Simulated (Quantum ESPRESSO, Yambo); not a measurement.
# Quasiparticle gap of Mg2Ge (Fm-3m) in Yambo, part 2 of 3

Wanted: ground state, empty states, screening and self-energy for Mg2Ge (Fm-3m).

Quantum ESPRESSO 7.5 and Yambo 5.3.0; PBE and many-body steps on it, plane waves. Known limits of the many-body steps: not at the basis limit; no spin-orbit coupling; coarse k mesh.

So far. Step 2 (Ground state): The gap is indirect, with the least direct gap 0.91 eV higher. Step 3 (Bands along the symmetry lines): The gap is 0.135 eV, as in the run before at this level.

The database entry behind the starting cell differs from later determinations by our own check (0.1 to 0.3 % short, probably kX units), so it need not match the best structure at ambient conditions.

### Step 4. Empty states on the mesh, 4×4×4 mesh, 291 bands

Level of this step: DFT, PBE, plane waves, norm-conserving pseudopotentials (Quantum ESPRESSO).

The sums over transitions need many empty states on a uniform mesh; this step solves for them.

pw.in reads:

```
&control
  calculation = 'nscf'
  prefix = 'x'
  outdir = 'o'
  pseudo_dir = 'pseudo'
/
&system
  ibrav = 0
  nat = 3
  ntyp = 2
  ecutwfc = 116.0
  nbnd = 291
  force_symmorphic = .true.
/
&electrons
  conv_thr = 1e-9
  electron_maxstep = 80
  diago_full_acc = .true.
  diago_thr_init = 5e-6
/
ATOMIC_SPECIES
  Mg 24.305 Mg.upf
  Ge 72.63 Ge.upf
CELL_PARAMETERS angstrom
  0.0000000000 3.1890000000 3.1890000000
  3.1890000000 0.0000000000 3.1890000000
  3.1890000000 3.1890000000 -0.0000000000
ATOMIC_POSITIONS crystal
  Mg 0.2500000000 0.2500000000 0.2500000000
  Mg 0.7500000000 0.7500000000 0.7500000000
  Ge 0.0000000000 0.0000000000 0.0000000000
K_POINTS automatic
  4 4 4 0 0 0
```

Started as:

```sh
$ OMP_NUM_THREADS=1 mpirun -n 4 pw.x -nk 4 -in pw.in > pw.out
```

The log of the run:

```text
[banner, memory and clock lines left out]
Program PWSCF v.7.5 starts

     Atomic positions and unit cell read from directory:
     o/x.save/

     Message from routine setup:
     using ibrav=0 with symmetry is DISCOURAGED, use correct ibrav instead

     G-vector sticks info

     bravais-lattice index     =            0
     lattice parameter (alat)  =       8.5225  a.u.
     unit-cell volume          =     437.7137 (a.u.)^3
     number of atoms/cell      =            3
     number of atomic types    =            2
     number of electrons       =        42.00
     number of Kohn-Sham states=          291
     kinetic-energy cutoff     =     116.0000  Ry
     charge density cutoff     =     464.0000  Ry
     Exchange-correlation= PBE
                           (   1   4   3   4   0   0   0)

     celldm(1)=   8.522527  celldm(2)=   0.000000  celldm(3)=   0.000000
     celldm(4)=   0.000000  celldm(5)=   0.000000  celldm(6)=   0.000000

     crystal axes: (cart. coord. in units of alat)
               a(1) = (   0.000000   0.707107   0.707107 )
               a(2) = (   0.707107   0.000000   0.707107 )
               a(3) = (   0.707107   0.707107  -0.000000 )

     reciprocal axes: (cart. coord. in units 2 pi/alat)
               b(1) = ( -0.707107  0.707107  0.707107 )
               b(2) = (  0.707107 -0.707107  0.707107 )
               b(3) = (  0.707107  0.707107 -0.707107 )
     Pseudo is Norm-conserving, Zval = 10.0
     Generated using ONCVPSP code by D. R. Hamann
     Using radial grid of 1510 points,  4 beta functions with:
     Pseudo is Norm-conserving + core correction, Zval = 22.0
     Generated using ONCVPSP code by D. R. Hamann
     Using radial grid of 1560 points,  6 beta functions with:
     Mg               10.00    24.30500     Mg( 1.00)
     Ge               22.00    72.63000     Ge( 1.00)

     48 Sym. Ops., with inversion, found

   Cartesian axes

     site n.     atom                  positions (alat units)
         1        Mg     tau(   1) = (   0.3535534   0.3535534   0.3535534  )
         2        Mg     tau(   2) = (   1.0606602   1.0606602   1.0606602  )
         3        Ge     tau(   3) = (   0.0000000   0.0000000   0.0000000  )

     number of k points=     8
                       cart. coord. in units 2pi/alat
        k(    1) = (   0.0000000   0.0000000   0.0000000), wk =   0.0312500
        k(    2) = (   0.1767767   0.1767767  -0.1767767), wk =   0.2500000
        k(    3) = (  -0.3535534  -0.3535534   0.3535534), wk =   0.1250000
[...]
k(    7) = (  -0.7071068   0.0000000   0.0000000), wk =   0.0937500
        k(    8) = (  -0.7071068   0.3535534   0.0000000), wk =   0.1875000

     Dense  grid:    74129 G-vectors     FFT dimensions: (  60,  60,  60)

     The potential is recalculated from file :
     o/x.save/charge-density

     Starting wfcs are   23 randomized atomic wfcs +  268 random wfcs

     Band Structure Calculation

     End of band structure calculation

          k = 0.0000 0.0000 0.0000 (  9257 PWs)   bands (ev):

  -155.2769-102.4054-102.4054-102.4054 -68.6299 -68.6270 -35.4075 -35.4075
   -35.4075 -35.3938 -35.3938 -35.3938 -16.1335 -16.1335 -16.1335 -16.1154
   -16.1154  -2.2447   7.5212   7.5212   7.5212   8.5667  10.3316  10.3316
    10.3316  13.6507  13.6507  13.6739  14.5997  14.5997  14.5997  18.3910
[...]
[... 25 further rows ...]
[...]
143.9012 144.4361 146.5138

          k = 0.1768 0.1768-0.1768 (  9258 PWs)   bands (ev):

  -155.2769-102.4054-102.4054-102.4054 -68.6295 -68.6275 -35.4057 -35.4056
[...]
[... 25 further rows ...]
[...]
144.2691 144.6130 144.6130

          k =-0.3536-0.3536 0.3536 (  9264 PWs)   bands (ev):

  -155.2769-102.4054-102.4054-102.4054 -68.6285 -68.6285 -35.4012 -35.4009
[...]
51.2502  51.5717  51.5717  51.8001  51.9257  51.9257  52.5018  52.5018
     [... 25 further rows ...]
   143.8331 144.2251 144.2251 145.1304 145.7524 145.7524 146.8001 148.0562
   148.0562 148.8229 148.8229

          k = 0.3536 0.0000 0.0000 (  9229 PWs)   bands (ev):

     [... further k-points ...]

     highest occupied, lowest unoccupied level (ev):     7.5212    7.6559

     XML data file, pseudopotentials, collected wavefunctions
```

Elapsed: 49 s, on 4 MPI ranks of Arm Neoverse V2, shared host; peak memory 1.1 GiB.

This step gave:

```
gap                                                           : 0.1347 eV
k of the valence top                                          : 0, 0, 0
k of the conduction bottom                                    : 0, -0.5, -0.5
least direct gap                                              : 1.045 eV
k points computed                                             : 8
lowest point of the top converged band, above the valence top : 137.0918 eV
```

On this mesh the gap is 0.135 eV.

### Step 5. Conversion and set-up

This step: Yambo 5.3.0; conversion and set-up on PBE, plane waves, norm-conserving pseudopotentials.

The states are converted to the many-body program's format and the q mesh is built.

Started as:

```sh
$ (cd o/x.save; p2y > p2y.log; mv SAVE ../..); yambo > setup.log
```

The log of the run:

```text
 Yambo, version 5.3.0

 [02] CORE Variables Setup
 =========================

  [02.01] Unit cells
  ==================

  Cell kind             :  FCC
  Atoms in the cell     :  Mg  Ge
  number of Mg atoms    :  2
  number of Ge atoms    :  1

  List of atomic masses
  Mass of Mg    :  24.30500
  Mass of Ge    :  72.63000

  List of atomic coordinates    : [cc]
  Mg1       :  3.013168  3.013168  3.013168  order 1
  Mg2       :  9.039505  9.039505  9.039505  order 2
  Ge1       :  0.000000  0.000000  0.000000  order 3

  Alat factors          :  6.026337  6.026337  6.026337 [a.u.]
  Direct lattice volume :  437.7137 [a.u.]
  Direct lattice vectors:  A[ 1 ]  A[ 2 ]  A[ 3 ]
   A[ 1 ]:  0.000000  1.000000  1.000000  [iru]
   0.000000  6.026337  6.026337  [cc]
   A[ 2 ]:  1.000000  0.000000  1.000000  [iru]
   6.026337  0.000000  6.026337  [cc]
   A[ 3 ]:  1.000000  1.000000 -0.000000  [iru]
   6.026337  6.026337 -0.000000  [cc]

  Recip. lattice volume :  0.566695 [a.u.]
  Recip. lattice vectors:  B[ 1 ]  B[ 2 ]  B[ 3 ]
   B[ 1 ]: -0.500000  0.500000  0.500000  [iku]
  -0.521311  0.521311  0.521311  [cc]
   B[ 2 ]:  0.500000 -0.500000  0.500000  [iku]
   0.521311 -0.521311  0.521311  [cc]
   B[ 3 ]:  0.500000  0.500000 -0.500000  [iku]
   0.521311  0.521311 -0.521311  [cc]

  [02.02] Symmetries
  ==================

  Inversion symmetry    : yes
  Spatial inversion     : yes
  Inversion index       :  25
  K-space Time-reversal : no
  Magnetic symmetries   : no
  Group table correct   : yes
  Symmetries units      :  [cc]

   [S  1]:   1.0000      0.34643E-16  0.34643E-16  0.34643E-16   1.0000     -0.34643E-16 -0.34643E-16 -0.34643E-16   1.0000
   [S  2]:  -1.0000     -0.34643E-16  0.34643E-16 -0.34643E-16  -1.0000     -0.34643E-16  0.34643E-16  0.34643E-16   1.0000
   [S  3]:  -1.0000      0.34643E-16 -0.34643E-16 -0.34643E-16   1.0000      0.34643E-16  0.34643E-16 -0.34643E-16  -1.0000
[...]
[... 36 further rows ...]
   [S 47]:  0.34643E-16   1.0000     -0.34643E-16 -0.34643E-16  0.34643E-16  -1.0000       1.0000     -0.34643E-16  0.34643E-16
   [S 48]:  0.34643E-16  -1.0000      0.34643E-16 -0.34643E-16 -0.34643E-16   1.0000       1.0000      0.34643E-16 -0.34643E-16

  [02.03] Reciprocal space
  ========================

  nG shells         :   572
  nG charge         :   74129
  nG WFs            :  10807
  nC WFs            :   9272
  G-vecs. in first 57 shells:  [ Number ]
     1    9   15   27   51   59   65   89  113
    137   169   181   229   259   283   307   331   339
    387   411   459   531   537   561   609   645   701
[...]
2109  2133  2229
  ...
  Shell energy in first 57 shells:  [ mHa ]
[...]
14131.8      14539.4      14675.3      15626.5      15762.3      16305.9      16713.5      17392.9      17800.6
[...]
K/Q-points units:
  rlu = crystal or reduced units; cc = cartesian coordinates; iku = interal k-units

  K [1]          [rlu]:  0.000000  0.000000  0.000000
         WF components:   9257
  K [2]          [rlu]: -0.90851E-17  0.47927E-17  0.25000
         WF components:   9258
  K [3]          [rlu]:  0.15901E-16  0.15901E-16 -0.50000
         WF components:   9264
  K [4]          [rlu]: -0.10433E-16  0.25000      0.25000
         WF components:   9229
  K [5]          [rlu]:  0.23852E-16  0.25000     -0.50000
         WF components:   9232
  [... 2 further k-points ...]
  K [8]          [rlu]:  0.250000 -0.500000 -0.250000
         WF components:   9224

  [02.05] Energies & Occupations
  ==============================

  [X] === General ===
  [X] Electronic Temperature                        :  0.000000  0.000000 [eV K]
  [X] Bosonic    Temperature                        :  0.000000  0.000000 [eV K]
  [X] Finite Temperature mode                       : no
  [X] El. density                                   :  0.64752E+24 [cm-3]
  [X] Fermi Level                                   :  7.521219 [eV]

  [X] === Gaps and Widths ===
  [X] Conduction Band Min                           :  0.134711 [eV]
  [X] Valence Band Max                              :  0.000000 [eV]
  [X] Filled Bands                                  :  21
  [X] Empty Bands                                   :   22  291
  [X] Direct Gap                                    :  1.045468 [eV]
  [X] Direct Gap localized at k                     :  1
  [X] Indirect Gap                                  :  0.134711 [eV]
  [X] Indirect Gap between kpts                     :   1   7
  [X] Last valence band width                       :  2.717375 [eV]
  [X] 1st conduction band width                     :  2.645847 [eV]

  E @ K [1]:  [eV]
  -162.7981 -109.9266 -109.9266 -109.9266  -76.1511  -76.1482  -42.9288  -42.9288
  -42.92875 -42.91499 -42.91499 -42.91499 -23.65475 -23.65475 -23.65475 -23.63667
   -23.637      -9.7659     -0.29845E-10 -0.13341E-10   0.0000       1.0455       2.8104       2.8104
[...]
occ @ K [1]
[...]
E @ K [2]:  [eV]
[...]
occ @ K [2]
[...]
E @ K [3]:  [eV]
[...]
occ @ K [3]
[...]
E @ K [4]:  [eV]
[...]
occ @ K [4]
[...]
E @ K [5]:  [eV]
[...]
occ @ K [5]
[...]
[... 2 further k-points ...]
  E @ K [8]:  [eV]
[...]
occ @ K [8]
[...]
0.000000  0.000000  0.000000  0.000000  0.000000  0.000000  0.000000  0.000000
   0.000000  0.000000  0.000000  0.000000  0.000000  0.000000  0.000000  0.000000

 [03] Transferred momenta grid and indexing
 ==========================================

 IBZ Q-points                                      :   8
 BZ  Q-points                                      :   64

 K/Q-points units:
 rlu = crystal or reduced units; cc = cartesian coordinates; iku = interal k-units

 Q [1]          [rlu]:  0.000000  0.000000  0.000000
 Q [2]          [rlu]: -0.35706E-16 -0.79505E-17  0.25000
 Q [3]          [rlu]:  0.15901E-16  0.15901E-16 -0.50000
[...]
Q [7]          [rlu]:  0.20865E-16 -0.50000     -0.50000
 Q [8]          [rlu]:  0.250000 -0.500000 -0.250000

  [03.01] X indexes
  =================

   [03.01.01] Sigma indexes
   ========================

 [06] Game Over & Game summary
```

(Continued in part 3 of 3.)

[Paths, hosts, dates, memory and timing lines, banners, echoed tables and standing remarks are left out of the program output.]

[Logs are printed without paths, hosts, clocks, repeated set-up lines and the standing remarks that a program may print on its own settings, such as how far it seeks lower states.]

[Runs of the session that timed out or met a known fault of the program may be left out.]

[Hosts, paths, dates, database ids (printed as entryN), source tags and the programs' standing remarks are cut or masked in the printed files.]
